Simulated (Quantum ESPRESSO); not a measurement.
# Monolayer T-MgI2: surface electronic structure, part 6 of 6

How far below the vacuum do the levels of monolayer T-MgI2 lie, and where along the normal do they sit?

Quantum ESPRESSO 7.5; DFT, PBEsol, plane waves, ultrasoft GBRV pseudopotentials, scalar-relativistic (the session's first sound run).

So far: Relaxing the atoms; Self-consistent run; Planar potential and vacuum level; Bands by layer; With spin–orbit coupling: self-consistent run; With spin–orbit coupling: planar potential.

## Step 9: With spin–orbit coupling

Level of this step: DFT, PBEsol, plane waves, norm-conserving PseudoDojo pseudopotentials, with spin-orbit coupling (Quantum ESPRESSO).

The bands are solved at chosen points on the fixed potential.

File bands.in:

```
&control
  calculation = 'bands'
  prefix = 'pes'
  outdir = './tmp'
  pseudo_dir = './pp'
  verbosity = 'high'
/
&system
  ibrav = 0
  nat = 3
  ntyp = 2
  ecutwfc = 84.0
  ecutrho = 336.0
  occupations = 'smearing'
  nbnd = 40
  smearing = 'fd'
  degauss = 0.00147
  noncolin = .true.
  lspinorb = .true.
/
&electrons
  conv_thr = 1.8e-08
  mixing_beta = 0.3
  electron_maxstep = 120
  mixing_mode = 'local-TF'
  diago_full_acc = .true.
/
ATOMIC_SPECIES
I 126.9045 I.upf
Mg 24.3050 Mg.upf
CELL_PARAMETERS angstrom
 4.139999900 0.000000000 0.000000000
 -2.069999950 3.585343410 0.000000000
 0.000000000 0.000000000 18.439998380
ATOMIC_POSITIONS crystal
I 0.333333330 0.666666670 0.589731250
Mg 0.000000000 0.000000000 0.500000000
I 0.666666670 0.333333330 0.410268750
K_POINTS crystal
61
 0.33333333 0.33333333 0.00000000 1
 0.31666667 0.31666667 0.00000000 1
 0.30000000 0.30000000 0.00000000 1
 0.28333333 0.28333333 0.00000000 1
 0.26666667 0.26666667 0.00000000 1
 0.25000000 0.25000000 0.00000000 1
 ! [... 53 more points ...]
 0.34166667 0.31666667 0.00000000 1
 0.33333333 0.33333333 0.00000000 1
```

Run with:

```
OMP_NUM_THREADS=1 mpirun -n 4 pw.x -nk 4 -in bands.in > bands.out
```

The log of the run:

```text
[banner, memory and clock lines left out]
Program PWSCF v.7.5 starts

          URL

     Atomic positions and unit cell read from directory:
     ./tmp/pes.save/

     Message from routine setup:
     using ibrav=0 with symmetry is DISCOURAGED, use correct ibrav instead

     G-vector sticks info

     bravais-lattice index     =            0
     lattice parameter (alat)  =       7.8235  a.u.
     unit-cell volume          =    1847.0922 (a.u.)^3
     number of atoms/cell      =            3
     number of atomic types    =            2
     number of electrons       =        24.00
     number of Kohn-Sham states=           40
     kinetic-energy cutoff     =      84.0000  Ry
     charge density cutoff     =     336.0000  Ry
     Exchange-correlation= PBESOL
                           (   1   4  10   8   0   0   0)
     Non magnetic calculation with spin-orbit

     celldm(1)=   7.823466  celldm(2)=   0.000000  celldm(3)=   0.000000
     celldm(4)=   0.000000  celldm(5)=   0.000000  celldm(6)=   0.000000

     crystal axes: (cart. coord. in units of alat)
               a(1) = (   1.000000   0.000000   0.000000 )
               a(2) = (  -0.500000   0.866025   0.000000 )
               a(3) = (   0.000000   0.000000   4.454106 )

     reciprocal axes: (cart. coord. in units 2 pi/alat)
               b(1) = (  1.000000  0.577351 -0.000000 )
               b(2) = (  0.000000  1.154701  0.000000 )
               b(3) = (  0.000000 -0.000000  0.224512 )

     PseudoPot. # 1 for I  read from file:
     ./pp/I.upf
     Pseudo is Norm-conserving + core correction, Zval =  7.0
     Generated using ONCVPSP code by D. R. Hamann
     Using radial grid of 1210 points, 10 beta functions with:
                l(1) =   0
                l(2) =   0
                l(3) =   1
                l(4) =   1
                l(5) =   1
                l(6) =   1
                l(7) =   2
                l(8) =   2
                l(9) =   2
               l(10) =   2

     PseudoPot. # 2 for Mg read from file:
     ./pp/Mg.upf
     Pseudo is Norm-conserving, Zval = 10.0
     Generated using ONCVPSP code by D. R. Hamann
     Using radial grid of 1510 points,  6 beta functions with:
                l(1) =   0
                l(2) =   0
                l(3) =   1
                l(4) =   1
                l(5) =   1
                l(6) =   1

     atomic species   valence    mass     pseudopotential
     I                 7.00   126.90450     I ( 1.00)
     Mg               10.00    24.30500     Mg( 1.00)

     12 Sym. Ops., with inversion, found

                                    s                        frac. trans.

      isym =  1     identity

 cryst.   s( 1) = (     1          0          0      )
                  (     0          1          0      )
                  (     0          0          1      )

 cart.    s( 1) = (  1.0000000 -0.0000000  0.0000000 )
                  (  0.0000000  1.0000000  0.0000000 )
                  (  0.0000000  0.0000000  1.0000000 )

      isym =  2     180 deg rotation - cart. axis [1,0,0]

 cryst.   s( 2) = (     1          0          0      )
                  (    -1         -1          0      )
                  (     0          0         -1      )

 cart.    s( 2) = (  1.0000000 -0.0000000  0.0000000 )
                  (  0.0000000 -1.0000000  0.0000000 )
                  (  0.0000000  0.0000000 -1.0000000 )

      isym =  3     120 deg rotation - cryst. axis [0,0,1]

 cryst.   s( 3) = (     0          1          0      )
                  (    -1         -1          0      )
                  (     0          0          1      )

 cart.    s( 3) = ( -0.5000000 -0.8660258  0.0000000 )
                  (  0.8660250 -0.5000000  0.0000000 )
                  (  0.0000000  0.0000000  1.0000000 )

      isym =  4     120 deg rotation - cryst. axis [0,0,-1]

 cryst.   s( 4) = (    -1         -1          0      )
                  (     1          0          0      )
                  (     0          0          1      )

 cart.    s( 4) = ( -0.5000000  0.8660258  0.0000000 )
                  ( -0.8660250 -0.5000000  0.0000000 )
                  (  0.0000000  0.0000000  1.0000000 )

      isym =  5     180 deg rotation - cryst. axis [0,1,0]

 cryst.   s( 5) = (    -1         -1          0      )
[...]
cart.    s( 5) = ( -0.5000000 -0.8660258  0.0000000 )
[...]
isym =  6     180 deg rotation - cryst. axis [1,1,0]

 cryst.   s( 6) = (     0          1          0      )
[...]
cart.    s( 6) = ( -0.5000000  0.8660258  0.0000000 )
[...]
isym =  7     inversion

 cryst.   s( 7) = (    -1          0          0      )
[...]
cart.    s( 7) = ( -1.0000000  0.0000000  0.0000000 )
[...]
isym =  8     inv. 180 deg rotation - cart. axis [1,0,0]

 cryst.   s( 8) = (    -1          0          0      )
[...]
cart.    s( 8) = ( -1.0000000  0.0000000  0.0000000 )
[...]
isym =  9     inv. 120 deg rotation - cryst. axis [0,0,1]

 cryst.   s( 9) = (     0         -1          0      )
[...]
cart.    s( 9) = (  0.5000000  0.8660258  0.0000000 )
[...]
isym = 10     inv. 120 deg rotation - cryst. axis [0,0,-1]

 cryst.   s(10) = (     1          1          0      )
[...]
cart.    s(10) = (  0.5000000 -0.8660258  0.0000000 )
[...]
isym = 11     inv. 180 deg rotation - cryst. axis [0,1,0]

 cryst.   s(11) = (     1          1          0      )
                  (     0         -1          0      )
                  (     0          0          1      )

 cart.    s(11) = (  0.5000000  0.8660258  0.0000000 )
                  (  0.8660250 -0.5000000  0.0000000 )
                  (  0.0000000  0.0000000  1.0000000 )

      isym = 12     inv. 180 deg rotation - cryst. axis [1,1,0]

 cryst.   s(12) = (     0         -1          0      )
                  (    -1          0          0      )
                  (     0          0          1      )

 cart.    s(12) = (  0.5000000 -0.8660258  0.0000000 )
                  ( -0.8660250 -0.5000000  0.0000000 )
                  (  0.0000000  0.0000000  1.0000000 )

   Cartesian axes

     site n.     atom                  positions (alat units)
         1        I      tau(   1) = (  -0.0000000   0.5773500   2.6267255  )
         2        Mg     tau(   2) = (   0.0000000   0.0000000   2.2270530  )
         3        I      tau(   3) = (   0.5000000   0.2886750   1.8273805  )

   Crystallographic axes

     site n.     atom                  positions (cryst. coord.)
         1        I      tau(   1) = (  0.3333333  0.6666667  0.5897312  )
         2        Mg     tau(   2) = (  0.0000000  0.0000000  0.5000000  )
         3        I      tau(   3) = (  0.6666667  0.3333333  0.4102687  )

     number of k points=    61  Fermi-Dirac smearing, width (Ry)=  0.0015
                       cart. coord. in units 2pi/alat
        k(    1) = (   0.3333333   0.5773505   0.0000000), wk =   0.0163934
        k(    2) = (   0.3166667   0.5484830   0.0000000), wk =   0.0163934
        k(    3) = (   0.3000000   0.5196155   0.0000000), wk =   0.0163934
        k(    4) = (   0.2833333   0.4907480   0.0000000), wk =   0.0163934
        k(    5) = (   0.2666667   0.4618804   0.0000000), wk =   0.0163934
        k(    6) = (   0.2500000   0.4330129   0.0000000), wk =   0.0163934
        k(    7) = (   0.2333333   0.4041454   0.0000000), wk =   0.0163934
        k(    8) = (   0.2166667   0.3752779   0.0000000), wk =   0.0163934
        k(    9) = (   0.2000000   0.3464103   0.0000000), wk =   0.0163934
        k(   10) = (   0.1833333   0.3175428   0.0000000), wk =   0.0163934
        k(   11) = (   0.1666667   0.2886753   0.0000000), wk =   0.0163934
        k(   12) = (   0.1500000   0.2598077   0.0000000), wk =   0.0163934
        k(   13) = (   0.1333333   0.2309402   0.0000000), wk =   0.0163934
        k(   14) = (   0.1166667   0.2020727   0.0000000), wk =   0.0163934
        k(   15) = (   0.1000000   0.1732052   0.0000000), wk =   0.0163934
        k(   16) = (   0.0833333   0.1443376   0.0000000), wk =   0.0163934
[...]
cryst. coord.
[...]
k(   54) = (   0.3916667   0.2166667   0.0000000), wk =   0.0163934
        k(   55) = (   0.3833333   0.2333333   0.0000000), wk =   0.0163934
        k(   56) = (   0.3750000   0.2500000   0.0000000), wk =   0.0163934
        k(   57) = (   0.3666667   0.2666667   0.0000000), wk =   0.0163934
        k(   58) = (   0.3583333   0.2833333   0.0000000), wk =   0.0163934
        k(   59) = (   0.3500000   0.3000000   0.0000000), wk =   0.0163934
        k(   60) = (   0.3416667   0.3166667   0.0000000), wk =   0.0163934
        k(   61) = (   0.3333333   0.3333333   0.0000000), wk =   0.0163934

     Dense  grid:   192251 G-vectors     FFT dimensions: (  45,  45, 216)

     Dynamical RAM for                 wfc:      29.31 MB

     Dynamical RAM for     wfc (w. buffer):      29.31 MB

     Dynamical RAM for           str. fact:       5.87 MB

     Dynamical RAM for           local pot:       0.00 MB

     Dynamical RAM for          nlocal pot:      30.05 MB

     Dynamical RAM for                qrad:       7.71 MB

     Dynamical RAM for          rho,v,vnew:      75.25 MB

     Dynamical RAM for           G-vectors:      12.47 MB

     Dynamical RAM for          h,s,v(r/c):       0.29 MB

     Dynamical RAM for          <psi|beta>:       0.10 MB

     Dynamical RAM for                 psi:      58.63 MB

     Dynamical RAM for                hpsi:      58.63 MB

     Dynamical RAM for      wfcinit/wfcrot:      44.01 MB

     The potential is recalculated from file :
     ./tmp/pes.save/charge-density

     Starting wfcs are   26 randomized atomic wfcs +   14 random wfcs

     Band Structure Calculation
     Davidson diagonalization with overlap

     Computing kpt #:     1  of    16 on this pool

     Computing kpt #:     2  of    16 on this pool

     Computing kpt #:     3  of    16 on this pool

     Computing kpt #:     4  of    16 on this pool

     Computing kpt #:     5  of    16 on this pool

     Computing kpt #:     6  of    16 on this pool

     Computing kpt #:     7  of    16 on this pool

     Computing kpt #:     8  of    16 on this pool

     Computing kpt #:     9  of    16 on this pool

     Computing kpt #:    10  of    16 on this pool

     Computing kpt #:    11  of    16 on this pool

     Computing kpt #:    12  of    16 on this pool

     Computing kpt #:    13  of    16 on this pool

     Computing kpt #:    14  of    16 on this pool

     Computing kpt #:    15  of    16 on this pool

     Computing kpt #:    16  of    16 on this pool

     ethr =  7.50E-11,  avg # of iterations = 50.2

     End of band structure calculation

          k = 0.3333 0.5774 0.0000 ( 23988 PWs)   bands (ev):

   -77.5929 -77.5929 -44.7236 -44.7236 -44.4359 -44.4359 -44.4353 -44.4353
   -13.9409 -13.9409 -13.9409 -13.9409  -6.1451  -6.1451  -5.6420  -5.6420
    -5.2124  -5.2124  -4.7941  -4.7941  -3.6322  -3.6322  -3.4784  -3.4784
     1.6735   1.6735   3.6256   3.6256   3.6725   3.6725   5.1243   5.1243
     5.3446   5.3446   5.4938   5.4938   5.6330   5.6330   5.8326   5.8326

          k = 0.3167 0.5485 0.0000 ( 24000 PWs)   bands (ev):

   -77.5929 -77.5929 -44.7236 -44.7236 -44.4359 -44.4359 -44.4353 -44.4353
   -13.9606 -13.9606 -13.9261 -13.9261  -6.1530  -6.1530  -5.6439  -5.6439
    -5.1982  -5.1982  -4.7675  -4.7675  -3.6498  -3.6498  -3.4608  -3.4608
     1.6740   1.6740   3.5693   3.5693   3.7273   3.7273   5.0258   5.0258
     5.2984   5.2984   5.4498   5.4498   5.6469   5.6469   5.8433   5.8433

          k = 0.3000 0.5196 0.0000 ( 24014 PWs)   bands (ev):

   -77.5929 -77.5929 -44.7236 -44.7236 -44.4359 -44.4359 -44.4352 -44.4352
   -13.9871 -13.9871 -13.9152 -13.9152  -6.1671  -6.1671  -5.6503  -5.6503
    -5.1537  -5.1537  -4.6970  -4.6970  -3.6913  -3.6913  -3.4193  -3.4193
     1.6802   1.6802   3.4793   3.4793   3.8143   3.8143   4.8643   4.8643
     5.1548   5.1548   5.4034   5.4034   5.5650   5.5650   5.8206   5.8206

          k = 0.2833 0.4907 0.0000 ( 24007 PWs)   bands (ev):

   -77.5929 -77.5929 -44.7236 -44.7236 -44.4359 -44.4359 -44.4352 -44.4352
[...]
k = 0.2667 0.4619 0.0000 ( 23991 PWs)   bands (ev):

[...]
k = 0.2500 0.4330 0.0000 ( 24007 PWs)   bands (ev):

[...]
k = 0.2333 0.4041 0.0000 ( 23983 PWs)   bands (ev):

[...]
k = 0.2167 0.3753 0.0000 ( 24009 PWs)   bands (ev):

[...]
k = 0.2000 0.3464 0.0000 ( 23993 PWs)   bands (ev):

[...]
k = 0.1833 0.3175 0.0000 ( 24009 PWs)   bands (ev):

[...]
k = 0.1667 0.2887 0.0000 ( 24031 PWs)   bands (ev):

[...]
k = 0.1500 0.2598 0.0000 ( 24039 PWs)   bands (ev):

[...]
k = 0.1333 0.2309 0.0000 ( 24043 PWs)   bands (ev):

[...]
k = 0.1167 0.2021 0.0000 ( 24025 PWs)   bands (ev):

[...]
k = 0.1000 0.1732 0.0000 ( 24029 PWs)   bands (ev):

[...]
k = 0.0833 0.1443 0.0000 ( 24047 PWs)   bands (ev):

[...]
k = 0.3917 0.4763 0.0000 ( 23988 PWs)   bands (ev):

[...]
k = 0.3833 0.4907 0.0000 ( 23986 PWs)   bands (ev):

[...]
k = 0.3750 0.5052 0.0000 ( 23992 PWs)   bands (ev):

[...]
k = 0.3667 0.5196 0.0000 ( 24006 PWs)   bands (ev):

[...]
k = 0.3583 0.5340 0.0000 ( 23996 PWs)   bands (ev):

[...]
k = 0.3500 0.5485 0.0000 ( 24008 PWs)   bands (ev):

[...]
k = 0.3417 0.5629 0.0000 ( 23988 PWs)   bands (ev):

[...]
-5.2088  -5.2088  -4.7871  -4.7871  -3.6364  -3.6364  -3.4742  -3.4742
     1.6730   1.6730   3.6122   3.6122   3.6853   3.6853   5.0802   5.0802
     5.3284   5.3284   5.5001   5.5001   5.6368   5.6368   5.8478   5.8478

          k = 0.3333 0.5774 0.0000 ( 23988 PWs)   bands (ev):

   -77.5929 -77.5929 -44.7236 -44.7236 -44.4359 -44.4359 -44.4353 -44.4353
   -13.9409 -13.9409 -13.9409 -13.9409  -6.1451  -6.1451  -5.6420  -5.6420
    -5.2124  -5.2124  -4.7941  -4.7941  -3.6322  -3.6322  -3.4784  -3.4784
     1.6735   1.6735   3.6256   3.6256   3.6725   3.6725   5.1243   5.1243
     5.3446   5.3446   5.4938   5.4938   5.6330   5.6330   5.8326   5.8326

     XML data file, pseudopotentials, collected wavefunctions

                                        0.00s GPU  (     763 calls)
```

The job ended after 6.8 min (4 MPI ranks of Arm Neoverse V2, shared host; 27 min of CPU time).

This step gave:

- gap on the path: 3.285 eV
- least direct gap on the path: 3.726 eV
- valence top on path: 5.00e-4 eV

Electronic bands along the path, in eV, zero at the valence-band maximum; v1 is the highest filled band, c1 the lowest empty one:

```
  point     v4     v3     v2     v1
      K  -1.16  -1.16  -1.00  -1.00
halfway  -1.03  -1.03  -0.57  -0.57
      Γ  -0.31  -0.31   0.00   0.00
halfway  -0.91  -0.91  -0.38  -0.38
      M  -1.31  -1.31  -0.60  -0.60
halfway  -1.24  -1.24  -0.84  -0.84
      K  -1.16  -1.16  -1.00  -1.00
```

## Step 10: What came out

| Quantity | Value |
| --- | --- |
| ionisation potential | 6.42 eV |
| electron affinity (Kohn–Sham) | 2.79 eV |

What this shows: The valence top of monolayer T-MgI2 lies 6.42 eV below the vacuum and the lowest empty level 2.79 eV without spin–orbit coupling (6.05 and 2.76 eV with it). The gap on the path is indirect, from Γ to M. The scalar-relativistic gap is 0.23 eV wider than in the crystal as given, the usual direction, since the bands that disperse along the stacking narrow in few sheets; relaxation of the sheet may add to it. The in-plane lattice is the parent's, not this functional's own, and band edges are sensitive to such strain. The affinity uses the Kohn–Sham gap, which is too small, so the true affinity is lower and the true ionisation potential usually higher.

[Logs are printed without paths, hosts, clocks, repeated set-up lines and the standing remarks that a program may print on its own settings, such as how far it seeks lower states.]

[Hosts, paths, dates, database ids (printed as entryN), source tags and the programs' standing remarks are cut or masked in the printed files.]

[Maps of the electrostatic potential energy from the unnamed code leave out the sawtooth potential of an applied field or a dipole correction, so their vacuum need not be flat; work functions include it.]
